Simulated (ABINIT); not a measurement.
# Quasiparticle gap of CsAuBr3 (I4/mmm) in ABINIT, part 3 of 3

Aim: the G0W0 gap of CsAuBr3 (I4/mmm) on LDA, step by step.

ABINIT 10.8.3; LDA and many-body steps on it, plane waves. Known limits of the many-body steps: not at the basis limit; d shell near the gap, gap tends to lie low; no spin-orbit coupling; coarse k mesh.

So far. Step 4 (Empty states on the mesh, 2×2×2 mesh, 471 bands): On this mesh the gap is 0.950 eV. The earlier step found 0.894 eV, so this mesh misses an edge. Step 5 (Screening, 2×2×2 mesh, 429 bands, screening to 176.9 eV): Local fields lower ε∞ by 18 %. On a Γ-centred mesh this coarse the value itself is usually too large, while a short band sum pulls it down.

**6. Self-energy, 2×2×2 mesh, 429 bands, screening to 176.9 eV**

The self-energy is evaluated for the states that the input lists, and the levels follow from it, in one-shot runs by the linearised quasiparticle equation.

This step: G0W0 on LDA, plane waves, norm-conserving pseudopotentials.

run.abi

```
acell 3*1.0 Angstrom
rprim 
  -3.879600000000 3.879600000000 5.653950000000
  3.879600000000 -3.879600000000 5.653950000000
  3.879600000000 3.879600000000 -5.653950000000
ntypat 3
znucl 55 79 35
natom 10
typat 1 1 2 2 3 3 3 3 3 3
xred 
  0.750000000000 0.250000000000 0.500000000000
  0.250000000000 0.750000000000 0.500000000000
  0.000000000000 0.000000000000 0.000000000000
  0.500000000000 0.500000000000 0.000000000000
  0.222000000000 0.222000000000 0.444000000000
  0.222000000000 0.778000000000 0.000000000000
  0.778000000000 0.778000000000 0.556000000000
  0.778000000000 0.222000000000 0.000000000000
  0.712200000000 0.712200000000 0.000000000000
  0.287800000000 0.287800000000 0.000000000000
pp_dirpath "pseudos"
pseudos "Cs.upf, Au.upf, Br.upf"
ecut 28
ngkpt 2 2 2
nshiftk 1
shiftk 0 0 0
kptopt 1
chksymbreak 0
istwfk *1
occopt 1
irdwfk 1
optdriver 4
nband 429
gwcalctyp 0
ecutsigx 28
symsigma 1
nkptgw 2
kptgw 
  0.5000000000 0.0000000000 0.0000000000
  0.0000000000 0.0000000000 0.0000000000
bdgw 
  48 51
  48 51
ecuteps 6.5
irdscr 1
ppmodel 1
indata_prefix "in"
outdata_prefix "out"
tmpdata_prefix "tmp"
```

The run is started by

```bash
$ OMP_NUM_THREADS=1 mpirun -n 4 abinit run.abi > log
```

Numbers of over 12 decimals in the logs are rounded to 6 here.

The log of the run:

```text
.Version 10.8.3 of ABINIT. v10.8.2 released Aug 2026.

 Symmetries : space group I4/m m m (#139); Bravais tI (body-center tetrag.)
[... echo of the input left out ...]
== DATASET  1 ==================================================================
-   mpi_nproc: 4, omp_nthreads: 1 (-1 if OMP is not activated)

--- !DatasetInfo
iteration_state: {dtset: 1, }
dimensions: {natom: 10, nkpt: 4, mband: 429, nsppol: 1, nspinor: 1, nspden: 1, mpw: 16300, }
cutoff_energies: {ecut:  28.0, pawecutdg:  -1.0, }
electrons: {nelect:   9.80000000E+01, charge:   0.00000000E+00, occopt:   1.00000000E+00, tsmear:   1.00000000E-02, }

 SIGMA: Calculation of the GW corrections

 Based on a program developped by R.W. Godby, V. Olevano, G. Onida, and L. Reining.
 Incorporated in ABINIT by V. Olevano, G.-M. Rignanese, and M. Torrent.
.Using double precision arithmetic ; gwpc =  8

[... cell and pseudopotentials left out ...]
--------------------------------------------------------------------------------

 ==== K-mesh for the wavefunctions ====
 Number of points in the irreducible wedge :     4
[... list of points left out ...]
 Together with 16 symmetry operations and time-reversal symmetry
 yields     8 points in the full Brillouin Zone.

 ==== Q-mesh for screening function ====
 Number of points in the irreducible wedge :     4
[... list of points left out ...]
 Together with 16 symmetry operations and time-reversal symmetry
 yields     8 points in the full Brillouin Zone.

 vcoul_init : cutoff-mode = AUXILIARY_FUNCTION
 q-points for optical limit:   1
     1)      0.000010    0.000020    0.000030
 setmesh: FFT mesh size selected  =   120x  120x  120
          total number of points  =      1728000

 Number of electrons calculated from density =   98.0000; Expected =   98.0000
 average of density, n =  0.042662
 r_s =    1.7754
 omega_plasma =   19.9240 [eV]

 === KS Band Gaps ===
  >>>> For spin  1
   Minimum direct gap =   0.9500 [eV], located at k-point      :   0.5000  0.0000  0.0000
   Fundamental gap    =   0.9500 [eV], Top of valence bands at :   0.5000  0.0000  0.0000
                                       Bottom of conduction at :   0.5000  0.0000  0.0000
 SIGMA fundamental parameters:
 PLASMON POLE MODEL  1
 number of plane-waves for SigmaX                16297
 number of plane-waves for SigmaC and W           1849
 number of plane-waves for wavefunctions         16297
 number of bands                                   429
 number of independent spin polarizations            1
 number of spinorial components                      1
 number of k-points in IBZ                           4
 number of q-points in IBZ                           4
 number of symmetry operations                      16
 number of k-points in BZ                            8
 number of q-points in BZ                            8
 number of frequencies for dSigma/dE                 9
 frequency step for dSigma/dE [eV]                0.25
 number of omega for Sigma on real axis              0
 max omega for Sigma on real axis  [eV]           0.00
 zcut for avoiding poles [eV]                     0.10

 EPSILON^-1 parameters (SCR file):
 dimension of the eps^-1 matrix on file           1849
 dimension of the eps^-1 matrix used              1849
 number of plane-waves for wavefunctions         16297
 number of bands                                   429
 number of q-points in IBZ                           4
 number of frequencies                               2
 number of real frequencies                          1
 number of imag frequencies                          1

 matrix elements of self-energy operator (all in [eV])

 Perturbative Calculation

--- !SelfEnergy_ee
iteration_state: {dtset: 1, }
kpoint     : [   0.500,    0.000,    0.000, ]
spin       : 1
KS_gap     :    0.950
QP_gap     :    1.700
Delta_QP_KS:    0.750
data: !SigmaeeData |
     Band     E0 <VxcDFT>   SigX SigC(E0)      Z dSigC/dE  Sig(E)    E-E0       E
       48   1.429 -15.325 -18.836   3.116   0.776  -0.289 -15.631  -0.306   1.123
       49   1.889 -16.374 -18.623   2.339   0.778  -0.285 -16.304   0.070   1.959
       50   2.839 -16.176 -13.583  -1.541   0.780  -0.282 -15.356   0.820   3.660
       51   5.551 -12.920  -8.471  -3.249   0.799  -0.252 -11.962   0.958   6.510

--- !SelfEnergy_ee
iteration_state: {dtset: 1, }
kpoint     : [   0.000,    0.000,    0.000, ]
spin       : 1
KS_gap     :    2.153
QP_gap     :    3.473
Delta_QP_KS:    1.320
data: !SigmaeeData |
     Band     E0 <VxcDFT>   SigX SigC(E0)      Z dSigC/dE  Sig(E)    E-E0       E
       48   1.569 -14.464 -17.937   2.961   0.777  -0.287 -14.862  -0.398   1.172
       49   1.569 -14.464 -17.937   2.961   0.777  -0.287 -14.862  -0.398   1.172
       50   3.722 -17.770 -15.016  -1.559   0.772  -0.296 -16.848   0.922   4.644
       51   4.837 -14.850 -11.061  -2.543   0.795  -0.258 -13.860   0.990   5.827

== END DATASET(S) ==============================================================
================================================================================

 -outvars: echo values of variables after computation  --------
           etotal      0.0000000000E+00
            nband         429
             nkpt           4
          spgroup         139
 [... the other variables as echoed above ...]

 Calculation completed.
```

It took 11 min on 4 MPI ranks of Intel Xeon Platinum 8488C (Sapphire Rapids), shared host; peak memory 15 GiB; 42 min of CPU time.

Numbers from this step:

| Item | Value |
| --- | --- |
| G0W0 gap on the points computed | 1.701 eV |
| starting gap on the mesh | 0.9502 eV |
| k of the valence top | 0.5, 0, 0 |
| k of the conduction bottom | 0.5, 0, 0 |
| Z at the valence top | 0.778 |
| Z at the conduction bottom | 0.78 |
| least direct G0W0 gap on the computed points | 1.701 eV |

The gap on the mesh goes from 0.95 eV to 1.70 eV, a correction of +0.75 eV. The start differs from the 0.89 eV found before because the two sample other k points.

Limits: finite bands, cutoff and mesh; d shell near the gap, gap tends to lie low; no spin-orbit coupling; coarse k mesh. v1 is the top filled band, c1 the lowest empty one. Levels before and after the correction, in eV, zero at the valence-band top of each column:

```csv
,conduction bottom,valence top
Kohn-Sham,0.95,0.00
G0W0,1.70,0.00
```

```csv
,level,energy (eV)
Kohn-Sham,(0.5 0 0) v2,-0.460
Kohn-Sham,(0.5 0 0) v1,0.000
Kohn-Sham,(0.5 0 0) c1,0.950
Kohn-Sham,(0.5 0 0) c2,3.662
G0W0,(0.5 0 0) v2,-0.836
G0W0,(0.5 0 0) v1,0.000
G0W0,(0.5 0 0) c1,1.701
G0W0,(0.5 0 0) c2,4.551
```

**7. Where the time went**

Times are wall times on 4 MPI ranks of Intel Xeon Platinum 8488C (Sapphire Rapids), shared host, good to a factor of about two.

```csv
step,time,share,memory (GiB)
ground state,4.8 min,7 %,0.82
bands along the symmetry lines,6 min,9 %,0.9
empty states on the mesh,14 min,20 %,1.0
screening,34 min,49 %,16
self-energy,11 min,15 %,15
```

**8. Summary of results**

- LDA gap: 0.88 eV, direct
- G0W0 gap on the mesh: 1.70 eV
- G0W0 gap over the zone (rigid shift): 1.63 eV
- GW settings: 2×2×2 mesh, 429 bands, screening to 176.9 eV, Godby-Needs plasmon pole
- known limits: not at the basis limit; d shell near the gap, gap tends to lie low; no spin-orbit coupling; coarse k mesh

G0W0 moves the gap on the mesh from 0.95 eV to 1.70 eV (+0.75 eV), with Z of 0.78 and 0.78 at the edges. The mesh misses the band edges by 0.07 eV in all; a rigid shift gives 1.63 eV for the zone. Local fields lower the RPA ε∞ on this mesh from 25.77 to 21.20; a Γ-centred mesh this coarse tends to raise both, most where the direct gap is narrow, while a short band sum lowers them. Only 2 of the mesh's irreducible points were corrected, so a valley elsewhere could overtake. The dearest step here is «screening». Bands and cutoff are finite, so the gap is not at the basis limit. The miss can reach some tenths of an eV and take either sign; the mesh is an error of its own. In the G0W0 run levels were corrected at 2 k points alone, so a gap called «on the mesh» is the least over those, and an edge elsewhere would be missed. A denser mesh or path gives a starting gap of 0.88 eV: the GW mesh misses a band edge, so its gaps are not the fundamental one. The 2×2×2 mesh is coarse for this cell, which bears on the long-range parts of exchange and screening. A d shell, filled or nearly so, lies near the gap. One-shot GW converges very slowly in bands there, not always from below, and on a semilocal start the gap tends to come out low; starts rich in exact exchange can overshoot instead. The many-body steps are scalar-relativistic: spin-orbit coupling is not in them.

[Paths, hosts, dates, memory and timing lines, banners, echoed tables and standing remarks are left out of the program output.]

[Logs are printed without paths, hosts, clocks, repeated set-up lines and the standing remarks that a program may print on its own settings, such as how far it seeks lower states.]

[Runs of the session that timed out or met a known fault of the program may be left out.]

[Hosts, paths, dates, database ids (printed as entryN), source tags and the programs' standing remarks are cut or masked in the printed files.]

[G0W0 gaps are taken among the corrected bands and points alone; a level outside them can change the order at an edge.]

[Where the unnamed code stands beside ABINIT at settings called matched, ABINIT's density can come from a denser mesh and the files from another edition; pairs whose starting gaps differed by over 0.03 eV were left out, so agreement reads better than it is.]
